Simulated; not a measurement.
**Charge state 0 of O_i (7-fold void) in Li3VO4 (Pmn2_1)**

How does the lattice of Li3VO4 (Pmn2_1) respond to O_i (7-fold void) at charge 0, and which states lie at the filling edge? The model is a cell of 64 host atoms with 1 O put in.

Calculated with an electronic-structure code; plane-wave PAW DFT, PBEsol and r2SCAN; relaxation and single points of a defect supercell.

**1. Set-up**

The cell holds 65 atoms: 24 Li, 8 V and 33 O. Cell: a = 9.648 Å, b = 9.648 Å, c = 9.648 Å, α = 98.7°, β = 111.7°, γ = 118.7°. It derives from Li3VO4 (space group Pmn2_1). Nearest the centre at fractional (0.656, 0.388, 0.268): O65 at 0.00 Å, O37 at 2.05 Å, Li4 at 2.06 Å, Li15 at 2.06 Å, O47 at 2.07 Å, O51 at 2.07 Å, Li23 at 2.08 Å, V28 at 2.27 Å.

Known beforehand: the electronic dielectric constant, (3.25, 3.13, 3.33), and the static one, (6.65, 6.29, 7.70), from a response run on this crystal (DFPT, PBEsol) at that run's own cell.

The cell's shortest repeat is 9.6 Å.

**2. Relaxing the atoms, PBEsol**

Random displacements of about 0.05 Å break the site symmetry at the start, so that the relaxation can reach a distorted minimum if there is one. Forces are taken at one point at (¼, ¼, ¼).

The input, q0.relax/input.yaml:

```yaml
crystal:
  lattice:
    - [-6.28601216, 5.41796067, 4.92165736]
    - [6.28601216, -5.41796067, 4.92165736]
    - [6.28601216, 5.41796067, -4.92165736]
  atoms:
    - { symbol: Li, position: [0.33914451, 0.12883353, 0.45779915] }
    - { symbol: Li, position: [0.33914451, 0.62883353, 0.95779915] }
    - { symbol: Li, position: [0.83914451, 0.12883353, 0.95779915] }
    - { symbol: Li, position: [0.83914451, 0.62883353, 0.45779915] }
    - { symbol: Li, position: [0.42103438, 0.38134536, 0.29220085] }
    - { symbol: Li, position: [0.42103438, 0.88134536, 0.79220085] }
    - { symbol: Li, position: [0.92103438, 0.38134536, 0.79220085] }
    - { symbol: Li, position: [0.92103438, 0.88134536, 0.29220085] }
    - { symbol: Li, position: [0.42103438, 0.12883353, 0.03968902] }
    - { symbol: Li, position: [0.42103438, 0.62883353, 0.53968902] }
    - { symbol: Li, position: [0.92103438, 0.12883353, 0.53968902] }
    - { symbol: Li, position: [0.92103438, 0.62883353, 0.03968902] }
    - { symbol: Li, position: [0.33914451, 0.38134536, 0.71031098] }
    - { symbol: Li, position: [0.33914451, 0.88134536, 0.21031098] }
    - { symbol: Li, position: [0.83914451, 0.38134536, 0.21031098] }
    - { symbol: Li, position: [0.83914451, 0.88134536, 0.71031098] }
    - { symbol: Li, position: [0.08861835, 0.25533765, 0.33328069] }
    - { symbol: Li, position: [0.08861835, 0.75533765, 0.83328069] }
    - { symbol: Li, position: [0.58861835, 0.25533765, 0.83328069] }
    - { symbol: Li, position: [0.58861835, 0.75533765, 0.33328069] }
    - { symbol: Li, position: [0.17205696, 0.25533765, 0.91671931] }
    - { symbol: Li, position: [0.17205696, 0.75533765, 0.41671931] }
    - { symbol: Li, position: [0.67205696, 0.25533765, 0.41671931] }
    - { symbol: Li, position: [0.67205696, 0.75533765, 0.91671931] }
    - { symbol: V, position: [0.08546854, 0.00052658, 0.08494196] }
    - { symbol: V, position: [0.08546854, 0.50052658, 0.58494196] }
    - { symbol: V, position: [0.58546854, 0.00052658, 0.58494196] }
    - { symbol: V, position: [0.58546854, 0.50052658, 0.08494196] }
    - { symbol: V, position: [0.16558462, 0.00052658, 0.66505804] }
    - { symbol: V, position: [0.16558462, 0.50052658, 0.16505804] }
    - { symbol: V, position: [0.66558462, 0.00052658, 0.16505804] }
    - { symbol: V, position: [0.66558462, 0.50052658, 0.66505804] }
    - { symbol: O, position: [0.21519257, 0.1676592, 0.27234663] }
    - { symbol: O, position: [0.21519257, 0.6676592, 0.77234663] }
    - { symbol: O, position: [0.71519257, 0.1676592, 0.77234663] }
    - { symbol: O, position: [0.71519257, 0.6676592, 0.27234663] }
    - { symbol: O, position: [0.41314872, 0.32682811, 0.08632061] }
    - { symbol: O, position: [0.41314872, 0.82682811, 0.58632061] }
    - { symbol: O, position: [0.91314872, 0.32682811, 0.58632061] }
    - { symbol: O, position: [0.91314872, 0.82682811, 0.08632061] }
    - { symbol: O, position: [0.21519257, 0.44284594, 0.54753337] }
    - { symbol: O, position: [0.21519257, 0.94284594, 0.04753337] }
    - { symbol: O, position: [0.71519257, 0.44284594, 0.04753337] }
    - { symbol: O, position: [0.71519257, 0.94284594, 0.54753337] }
    - { symbol: O, position: [0.14531257, 0.44284594, 0.97765337] }
    - { symbol: O, position: [0.14531257, 0.94284594, 0.47765337] }
    - { symbol: O, position: [0.64531257, 0.44284594, 0.47765337] }
    - { symbol: O, position: [0.64531257, 0.94284594, 0.97765337] }
    - { symbol: O, position: [0.14531257, 0.1676592, 0.70246663] }
    - { symbol: O, position: [0.14531257, 0.6676592, 0.20246663] }
    - { symbol: O, position: [0.64531257, 0.1676592, 0.20246663] }
    - { symbol: O, position: [0.64531257, 0.6676592, 0.70246663] }
    - { symbol: O, position: [0.37002561, 0.05452162, 0.81550399] }
    - { symbol: O, position: [0.37002561, 0.55452162, 0.31550399] }
    - { symbol: O, position: [0.87002561, 0.05452162, 0.31550399] }
    - { symbol: O, position: [0.87002561, 0.55452162, 0.81550399] }
    - { symbol: O, position: [0.48901763, 0.05452162, 0.43449601] }
    - { symbol: O, position: [0.48901763, 0.55452162, 0.93449601] }
    - { symbol: O, position: [0.98901763, 0.05452162, 0.93449601] }
    - { symbol: O, position: [0.98901763, 0.55452162, 0.43449601] }
    - { symbol: O, position: [0.49050749, 0.32682811, 0.66367939] }
    - { symbol: O, position: [0.49050749, 0.82682811, 0.16367939] }
    - { symbol: O, position: [0.99050749, 0.32682811, 0.16367939] }
    - { symbol: O, position: [0.99050749, 0.82682811, 0.66367939] }
    - { symbol: O, position: [0.655866, 0.388351, 0.267515] }
  host:
    repeats: [1, 1, 1]
    atoms:
      - { symbol: Li, position: [0.33914451, 0.12883353, 0.45779915] }
      - { symbol: Li, position: [0.33914451, 0.62883353, 0.95779915] }
      # ... 62 more atoms of the perfect host
basis:
  ecutwfc: 420
  xc_grid: 2
hamiltonian:
  xc: pbesol
kpoints:
  mp_grid: { grid: [1, 1, 1], shift: [0.25, 0.25, 0.25] }
scf:
  occupations: { method: fixed }
  max_iter: 60
output:
  forces: true
  charged_corrections:
    epsilon: [3.25, 3.13, 3.33]
    static_epsilon: [6.65, 6.29, 7.7]
    defect_position: [0.655866, 0.388351, 0.267515]
relax:
  f_tol: 0.02
  max_steps: 80
  random_displacement: { amplitude: 0.05, seed: 8058 }
checkpoint:
  write: "../q0.relax.run"
  compress: false
  write_wavefunctions: true
  write_every: 100000
```

Launch:

```bash
dft run input.yaml --threads 4 --pin off --max-ram 7536MiB --backend cpu --events-out ev --progress --plain --runs-dir out
```

Numbers of over 12 decimals in the logs are rounded to 6 here.

The program printed:

```text
[... repeated set-up lines and file paths are left out, and long positions are rounded to six places ...]
Engine: dft, aarch64-unknown-linux-gnu
Pseudopotentials: kind: paw
Pseudopotential: Li, paw, valence charge 3, recommended cutoff 420 eV (normal), Li.paw
Pseudopotential: V, paw, valence charge 13, recommended cutoff 420 eV (normal), V.paw
Pseudopotential: O, paw, valence charge 6, recommended cutoff 420 eV (normal), O.paw
Functional definition: PBEsol
  exchange = pbesol_x
  correlation = pbesol_c
Crystal: 65 atoms, lattice volume = 670.475 Å³
Basis set: ecut = 420 eV, 13091 PW (Γ), exchange–correlation on 144×144×144 points (8 copies of the dense FFT grid, shifted against one another)
Bands: 252, of which v1, the nominal top of the filled ones, is band 187 counted from 1 (186 counted from 0)
Symmetry: 1 space group operations
k-points: 1
Non-local potential: Li, projectors of the file, l = 0: 3, l = 1: 2, l = 2: 1
Non-local potential: V, projectors of the file, l = 0: 3, l = 1: 2, l = 2: 3, l = 3: 1
Non-local potential: O, projectors of the file, l = 0: 2, l = 1: 2, l = 2: 1
PAW form: soft (Blöchl's): semilocal exchange-correlation on the pseudo side does not see the compensation charge
PAW frozen core: V, regenerated for the run's functional, and the local potential with it (the file was generated under x = pbe(κ = 0.804, μ = 0.219515), c = pbe(β = 0.066725))
PAW frozen core: O, regenerated for the run's functional, and the local potential with it (the file was generated under x = pbe(κ = 0.804, μ = 0.219515), c = pbe(β = 0.066725))
PAW one-centre angular grid: Li, 110 points (default); XC on 64 Gauss nodes
PAW one-centre angular grid: V, 590 points (default); XC on 64 Gauss nodes
PAW one-centre angular grid: O, 110 points (default); XC on 64 Gauss nodes
Initial density: superposition of atomic densities (neutral atoms: chi_scale 0, normalization atom), corrected by the library's trained network
Initial wavefunctions: pseudopotential atomic-orbital guess
Functional: x = pbesol(κ = 0.804, μ = 0.123457), c = pbesol(β = 0.046)
SCF iter   1: F=—  HF=-46526.220598 eV  |F-HF|=—  |Δ(HF+E_count)|=         —  Δρ=2.43e-2  dr2=2.12e0  ethr=1.77e-3  ⟨swp⟩=4.0  Hψ=637  notcnv=0  defer=60
preconditioner: auto → Resta (q_TF=auto, 2.475 Å⁻¹)  ε∞=4.9  [insulator: Δε(μ)=0.070 eV  Ē_g=11.773 eV  n_scr=170 (ndim 8)  ℏωp=23.2 eV  f_vac=0.043  ε∞_Penn≈4.9]
SCF iter   2: F=—  HF=-46526.675753 eV  |F-HF|=—  |Δ(HF+E_count)|=   4.55e-1  Δρ=3.78e-2  dr2=4.86e0  ethr=5.66e-4  ⟨swp⟩=2.0  Hψ=398  notcnv=0  defer=60  recentre
SCF iter   3: F=—  HF=-46525.987879 eV  |F-HF|=—  |Δ(HF+E_count)|=   6.88e-1  Δρ=2.67e-2  dr2=1.93e0  ethr=5.66e-4  ⟨swp⟩=2.0  Hψ=329  notcnv=0  defer=62
SCF iter   4: F=—  HF=-46526.164483 eV  |F-HF|=—  |Δ(HF+E_count)|=   1.77e-1  Δρ=2.43e-2  dr2=2.00e0  ethr=5.15e-4  ⟨swp⟩=2.0  Hψ=264  notcnv=0  defer=61
SCF iter   5: F=—  HF=-46526.134554 eV  |F-HF|=—  |Δ(HF+E_count)|=   2.99e-2  Δρ=2.42e-2  dr2=1.55e0  ethr=5.15e-4  ⟨swp⟩=2.0  Hψ=196  notcnv=0  defer=61
SCF iter   6: F=—  HF=-46526.105285 eV  |F-HF|=—  |Δ(HF+E_count)|=   2.93e-2  Δρ=2.33e-2  dr2=1.47e0  ethr=4.14e-4  ⟨swp⟩=1.0  Hψ=192  notcnv=0  defer=60
SCF iter   7: F=—  HF=-46525.992240 eV  |F-HF|=—  |Δ(HF+E_count)|=   1.13e-1  Δρ=2.02e-2  dr2=1.09e0  ethr=3.94e-4  ⟨swp⟩=2.0  Hψ=193  notcnv=0  defer=60
SCF iter   8: F=—  HF=-46525.946293 eV  |F-HF|=—  |Δ(HF+E_count)|=   4.59e-2  Δρ=2.52e-2  dr2=1.59e0  ethr=2.91e-4  ⟨swp⟩=2.0  Hψ=261  notcnv=0  defer=60
SCF iter   9: F=—  HF=-46525.931272 eV  |F-HF|=—  |Δ(HF+E_count)|=   1.50e-2  Δρ=1.46e-2  dr2=5.21e-1  ethr=2.91e-4  ⟨swp⟩=1.0  Hψ=192  notcnv=0  defer=60
SCF iter  10: F=—  HF=-46525.930669 eV  |F-HF|=—  |Δ(HF+E_count)|=   6.04e-4  Δρ=1.78e-2  dr2=8.22e-1  ethr=1.39e-4  ⟨swp⟩=1.0  Hψ=192  notcnv=0  defer=60
SCF iter  11: F=—  HF=-46525.929523 eV  |F-HF|=—  |Δ(HF+E_count)|=   1.15e-3  Δρ=1.04e-2  dr2=2.89e-1  ethr=1.39e-4  ⟨swp⟩=1.0  Hψ=192  notcnv=0  defer=60
SCF iter  12: F=—  HF=-46525.932758 eV  |F-HF|=—  |Δ(HF+E_count)|=   3.24e-3  Δρ=2.21e-2  dr2=1.30e0  ethr=7.73e-5  ⟨swp⟩=1.0  Hψ=192  notcnv=0  defer=60  recentre
SCF iter  13: F=—  HF=-46525.930658 eV  |F-HF|=—  |Δ(HF+E_count)|=   2.10e-3  Δρ=1.84e-2  dr2=8.93e-1  ethr=7.73e-5  ⟨swp⟩=1.0  Hψ=192  notcnv=0  defer=60
SCF iter  14: F=—  HF=-46525.929320 eV  |F-HF|=—  |Δ(HF+E_count)|=   1.34e-3  Δρ=9.96e-3  dr2=2.13e-1  ethr=7.73e-5  ⟨swp⟩=1.0  Hψ=192  notcnv=0  defer=60
SCF iter  15: F=—  HF=-46525.932859 eV  |F-HF|=—  |Δ(HF+E_count)|=   3.54e-3  Δρ=2.23e-2  dr2=1.31e0  ethr=5.69e-5  ⟨swp⟩=1.0  Hψ=192  notcnv=0  defer=60  recentre
SCF iter  16: F=—  HF=-46525.928819 eV  |F-HF|=—  |Δ(HF+E_count)|=   4.04e-3  Δρ=4.62e-3  dr2=4.75e-2  ethr=5.69e-5  ⟨swp⟩=1.0  Hψ=192  notcnv=0  defer=60
SCF iter  17: F=—  HF=-46525.928720 eV  |F-HF|=—  |Δ(HF+E_count)|=   9.97e-5  Δρ=6.96e-4  dr2=1.16e-3  ethr=1.27e-5  ⟨swp⟩=1.0  Hψ=192  notcnv=0  defer=60
SCF iter  18: F=—  HF=-46525.928467 eV  |F-HF|=—  |Δ(HF+E_count)|=   2.52e-4  Δρ=2.65e-3  dr2=1.39e-2  ethr=3.09e-7  ⟨swp⟩=1.0  Hψ=192  notcnv=0  defer=60
SCF iter  19: F=—  HF=-46525.928435 eV  |F-HF|=—  |Δ(HF+E_count)|=   3.23e-5  Δρ=8.79e-4  dr2=1.53e-3  ethr=3.09e-7  ⟨swp⟩=1.0  Hψ=192  notcnv=0  defer=60
SCF iter  20: F=—  HF=-46525.928492 eV  |F-HF|=—  |Δ(HF+E_count)|=   5.65e-5  Δρ=4.30e-3  dr2=4.63e-2  ethr=3.09e-7  ⟨swp⟩=1.0  Hψ=192  notcnv=0  defer=60  recentre
SCF iter  21: F=—  HF=-46525.928438 eV  |F-HF|=—  |Δ(HF+E_count)|=   5.35e-5  Δρ=2.11e-3  dr2=1.24e-2  ethr=3.09e-7  ⟨swp⟩=1.0  Hψ=192  notcnv=0  defer=60
SCF iter  22: F=—  HF=-46525.928415 eV  |F-HF|=—  |Δ(HF+E_count)|=   2.36e-5  Δρ=9.53e-4  dr2=2.25e-3  ethr=3.09e-7  ⟨swp⟩=1.0  Hψ=192  notcnv=0  defer=60
SCF iter  23: F=—  HF=-46525.928410 eV  |F-HF|=—  |Δ(HF+E_count)|=   4.85e-6  Δρ=1.97e-4  dr2=1.04e-4  ethr=3.09e-7  ⟨swp⟩=1.0  Hψ=192  notcnv=0  defer=60
SCF iter  24: F=-46525.928409 eV  HF=-46525.928410 eV  |F-HF|=4.19e-7  |Δ(HF+E_count)|=   1.58e-7  Δρ=1.51e-5  dr2=1.25e-6  ethr=2.67e-9  ⟨swp⟩=2.0  Hψ=597  notcnv=0
SCF 1 converged in 24 iterations: F = -46525.928409 eV  dr2 = 1.25e-6
  greatest PAW one-centre occupation: 1.000 electrons in one spin orbital (limit 2), on the Li atom at site 12 (counted from 0), in its partial waves of l = 0
relax step   1: F+E_penalty+E_count = -46525.92840913 eV  Δ(F+E_penalty+E_count) = +0.000e0 eV  max|allowed force component| = 4.082e0 eV/Å  Δτ_max = 0.0000 Å  (24 SCF iters, dr2 threshold 1.00e-5 eV, accepted)
[... the SCF cycles and remarks between the steps are left out from here to the last step ...]
[...]
relax step   6: F+E_penalty+E_count = -46529.94165960 eV  Δ(F+E_penalty+E_count) = -3.802e-1 eV  max|allowed force component| = 1.215e0 eV/Å  Δτ_max = 0.2000 Å  (8 SCF iters, dr2 threshold 1.00e-4 eV, accepted)
relax step   7: F+E_penalty+E_count = -46530.16838730 eV  Δ(F+E_penalty+E_count) = -2.267e-1 eV  max|allowed force component| = 6.588e-1 eV/Å  Δτ_max = 0.1959 Å  (8 SCF iters, dr2 threshold 1.00e-4 eV, accepted)
relax step   8: F+E_penalty+E_count = -46530.25218503 eV  Δ(F+E_penalty+E_count) = -8.380e-2 eV  max|allowed force component| = 5.018e-1 eV/Å  Δτ_max = 0.2000 Å  (8 SCF iters, dr2 threshold 4.69e-5 eV, accepted)
relax step   9: F+E_penalty+E_count = -46530.27131156 eV  Δ(F+E_penalty+E_count) = -1.913e-2 eV  max|allowed force component| = 2.191e-1 eV/Å  Δτ_max = 0.0464 Å  (7 SCF iters, dr2 threshold 7.40e-5 eV, accepted)
relax step  10: F+E_penalty+E_count = -46530.19389651 eV  Δ(F+E_penalty+E_count) = +7.742e-2 eV  max|allowed force component| = 7.251e-1 eV/Å  Δτ_max = 0.1018 Å  (9 SCF iters, dr2 threshold 9.16e-6 eV, rejected (line search))
relax step  11: F+E_penalty+E_count = -46530.28180324 eV  Δ(F+E_penalty+E_count) = -1.049e-2 eV  max|allowed force component| = 1.929e-1 eV/Å  Δτ_max = 0.0242 Å  (11 SCF iters, accepted)
relax step  12: F+E_penalty+E_count = -46530.28123530 eV  Δ(F+E_penalty+E_count) = +5.679e-4 eV  max|allowed force component| = 2.114e-1 eV/Å  Δτ_max = 0.1000 Å  (8 SCF iters, dr2 threshold 7.10e-6 eV, rejected (line search))
relax step  13: F+E_penalty+E_count = -46530.28456529 eV  Δ(F+E_penalty+E_count) = -2.762e-3 eV  max|allowed force component| = 4.541e-2 eV/Å  Δτ_max = 0.0480 Å  (9 SCF iters, accepted)
relax step  14: F+E_penalty+E_count = -46530.28626671 eV  Δ(F+E_penalty+E_count) = -1.701e-3 eV  max|allowed force component| = 1.165e-1 eV/Å  Δτ_max = 0.0500 Å  (9 SCF iters, accepted)
relax step  15: F+E_penalty+E_count = -46530.29167282 eV  Δ(F+E_penalty+E_count) = -5.406e-3 eV  max|allowed force component| = 1.547e-1 eV/Å  Δτ_max = 0.0750 Å  (8 SCF iters, dr2 threshold 8.48e-7 eV, accepted)
relax step  16: F+E_penalty+E_count = -46530.29459370 eV  Δ(F+E_penalty+E_count) = -2.921e-3 eV  max|allowed force component| = 1.828e-1 eV/Å  Δτ_max = 0.0317 Å  (5 SCF iters, dr2 threshold 2.39e-5 eV, accepted)
relax step  17: F+E_penalty+E_count = -46530.30955998 eV  Δ(F+E_penalty+E_count) = -1.497e-2 eV  max|allowed force component| = 4.779e-1 eV/Å  Δτ_max = 0.1646 Å  (8 SCF iters, dr2 threshold 3.34e-5 eV, accepted)
relax step  18: F+E_penalty+E_count = -46530.31691775 eV  Δ(F+E_penalty+E_count) = -7.358e-3 eV  max|allowed force component| = 4.071e-1 eV/Å  Δτ_max = 0.0265 Å  (6 SCF iters, dr2 threshold 1.00e-4 eV, accepted)
relax step  19: F+E_penalty+E_count = -46530.18634185 eV  Δ(F+E_penalty+E_count) = +1.306e-1 eV  max|allowed force component| = 8.367e-1 eV/Å  Δτ_max = 0.2000 Å  (7 SCF iters, dr2 threshold 1.00e-4 eV, rejected (line search))
relax step  20: F+E_penalty+E_count = -46530.32108079 eV  Δ(F+E_penalty+E_count) = -4.163e-3 eV  max|allowed force component| = 1.176e-1 eV/Å  Δτ_max = 0.0784 Å  (13 SCF iters, accepted)
relax step  21: F+E_penalty+E_count = -46530.32044251 eV  Δ(F+E_penalty+E_count) = +6.383e-4 eV  max|allowed force component| = 1.389e-1 eV/Å  Δτ_max = 0.0409 Å  (9 SCF iters, dr2 threshold 1.16e-6 eV, rejected (line search))
relax step  22: F+E_penalty+E_count = -46530.32339042 eV  Δ(F+E_penalty+E_count) = -2.310e-3 eV  max|allowed force component| = 1.087e-1 eV/Å  Δτ_max = 0.0205 Å  (10 SCF iters, accepted)
relax step  23: F+E_penalty+E_count = -46530.32376452 eV  Δ(F+E_penalty+E_count) = -3.741e-4 eV  max|allowed force component| = 1.178e-2 eV/Å  Δτ_max = 0.0100 Å  (7 SCF iters, dr2 threshold 9.86e-7 eV, accepted)
iter 1 solved again at ethr=4.10e-11 eV; its pass at ethr=3.10e-3 eV (dr2=1.53e-7 eV) is discarded
SCF iter   1: F=—  HF=-46530.323767 eV  |F-HF|=—  |Δ(HF+E_count)|=         —  Δρ=5.20e-6  dr2=1.53e-7  ethr=4.10e-11  ⟨swp⟩=1.0  Hψ=575  notcnv=0  defer=60
SCF iter   2: F=-46530.323765 eV  HF=-46530.323765 eV  |F-HF|=6.21e-9  |Δ(HF+E_count)|=   2.00e-6  Δρ=3.42e-6  dr2=8.22e-8  ethr=2.67e-11  ⟨swp⟩=2.0  Hψ=623  notcnv=0
SCF 24 converged in 2 iterations: F = -46530.323765 eV  dr2 = 8.22e-8
relax step  24: F+E_penalty+E_count = -46530.32376454 eV  Δ(F+E_penalty+E_count) = -1.708e-8 eV  max|allowed force component| = 1.178e-2 eV/Å  Δτ_max = 0.0000 Å  (2 SCF iters, accepted)
NSCF: frozen V_eff on 1 k-points
the band table was solved once a step of the walk had ended and its energy, with any forces and stress, was formed, with the checks that follow a solve (1053 applications of the Hamiltonian). They found nothing against the state; [...]
SCF converged after 2 iterations
Free energy (F): -46530.323765 eV
Harris-Foulkes:  -46530.323765 eV  (|F-HF|=6.21e-9)
Internal energy: -46530.323765 eV  (E = F + TS)
E sigma→0 (E₀):  -46530.323765 eV
Fermi energy:    4.172823 eV
--- Per-component energies (eV) ---
  E_band       = -4914.671527
  E_kinetic    = 9011.789812
  E_local      = -29368.282569  (includes V_loc(G=0)·N_el)
  E_nonlocal   = 408.999770
  E_hartree    = 11391.930255
  E_xc         = -3706.792030
  E_vxc        = -4749.379457  (∫ρ·V_xc dr)
  E_paw        = -14166.818455  (= ΣΔE_a)
  E_vpaw       = -3001.741791  (= ΣTr[D̂ρ^β])
  E_aug_tail   = 0.083715  (compensation charges beyond the density's cutoff)
  E_ewald      = -20103.596197
  E_core_change = 2.361934  (= ΣΔE_core)
  E_smearing   = -0.000000  (= −TS)
  E_closure    = 0.000000  (closes the sum)
  Σ components = -46530.323765   (vs F -46530.323765, Δ=0.00e0)
--- Forces (eV/Å), atoms counted from 1 ---
  atom   1  Li     0.00041304    -0.00069418    -0.00025563
  atom   2  Li     0.00387642    -0.00062654     0.00037932
  [... 1 atom left out ...]
  atom   4  Li     0.00395327     0.00189895     0.00242086
  atom   5  Li     0.00468037    -0.00413169    -0.00582421
  [... 3 atoms left out ...]
  atom   9  Li    -0.00548385     0.00192058    -0.00070891
  [... 5 atoms left out ...]
  atom  15  Li    -0.00353932    -0.00043224    -0.00232865
  [... 7 atoms left out ...]
  atom  23  Li    -0.00309092     0.00416262    -0.00168538
  [... 4 atoms left out ...]
  atom  28  V      0.00849079     0.00966708     0.00133950
  [... 8 atoms left out ...]
  atom  37  O      0.00051608     0.00401727    -0.00085842
  [... 9 atoms left out ...]
  atom  47  O     -0.00381044    -0.00095011     0.00236281
  [... 3 atoms left out ...]
  atom  51  O      0.00509578    -0.00041609     0.00175270
  [... 13 atoms left out ...]
  atom  65  O     -0.00341560    -0.00019925    -0.00015681
  max |Σ_I F_I| component: 1.40e-4 eV/Å
--- Band table (eV) ---
  k-point 0: bands = ["-59.8197", "-59.6697", "-59.6562", "-59.6314", [... 244 left out ...] "13.8641", "13.9061", "13.9447", "14.0593"]
--- Relaxed structure (24 steps of the walk, 20 accepted, 0 SCFs on fresh bases) ---
  F+E_penalty+E_count = -46530.32376454 eV   max|allowed force component| = 1.178e-2 eV/Å
  atoms:
    - { symbol: Li, position: [0.342051, 0.129293, 0.461838] }
    - { symbol: Li, position: [0.343566, 0.628748, 0.959454] }
    [... 1 atom left out ...]
    - { symbol: Li, position: [0.839803, 0.630685, 0.457589] }
    - { symbol: Li, position: [0.421694, 0.387467, 0.323372] }
    [... 3 atoms left out ...]
    - { symbol: Li, position: [0.424520, 0.123145, 0.039574] }
    [... 5 atoms left out ...]
    - { symbol: Li, position: [0.842056, 0.382858, 0.214080] }
    [... 7 atoms left out ...]
    - { symbol: Li, position: [0.672498, 0.257922, 0.414148] }
    [... 4 atoms left out ...]
    - { symbol: V, position: [0.596414, 0.505159, 0.088885] }
    [... 8 atoms left out ...]
    - { symbol: O, position: [0.369858, 0.295475, 0.008744] }
    [... 9 atoms left out ...]
    - { symbol: O, position: [0.655446, 0.449143, 0.489949] }
    [... 3 atoms left out ...]
    - { symbol: O, position: [0.652330, 0.165913, 0.203115] }
    [... 13 atoms left out ...]
    - { symbol: O, position: [0.494860, 0.345553, 0.179796] }
```

Elapsed: 3.3 min, on 4 threads of Arm Neoverse V1, shared host; peak memory 1.3 GiB; 13 min of CPU time.

(Part 1 of 2 ends here.)

[Logs are printed without paths, hosts, clocks, repeated set-up lines and the standing remarks that a program may print on its own settings, such as how far it seeks lower states.]

[Hosts, paths, dates, database ids (printed as entryN), source tags and the programs' standing remarks are cut or masked in the printed files.]

[A defect's name tells the site on which it was built; relaxed atoms can leave that site.]

[For some hosts the program warned that the k-mesh of the response run may be too coarse for force constants and the static dielectric constant; such warnings are not shown here.]
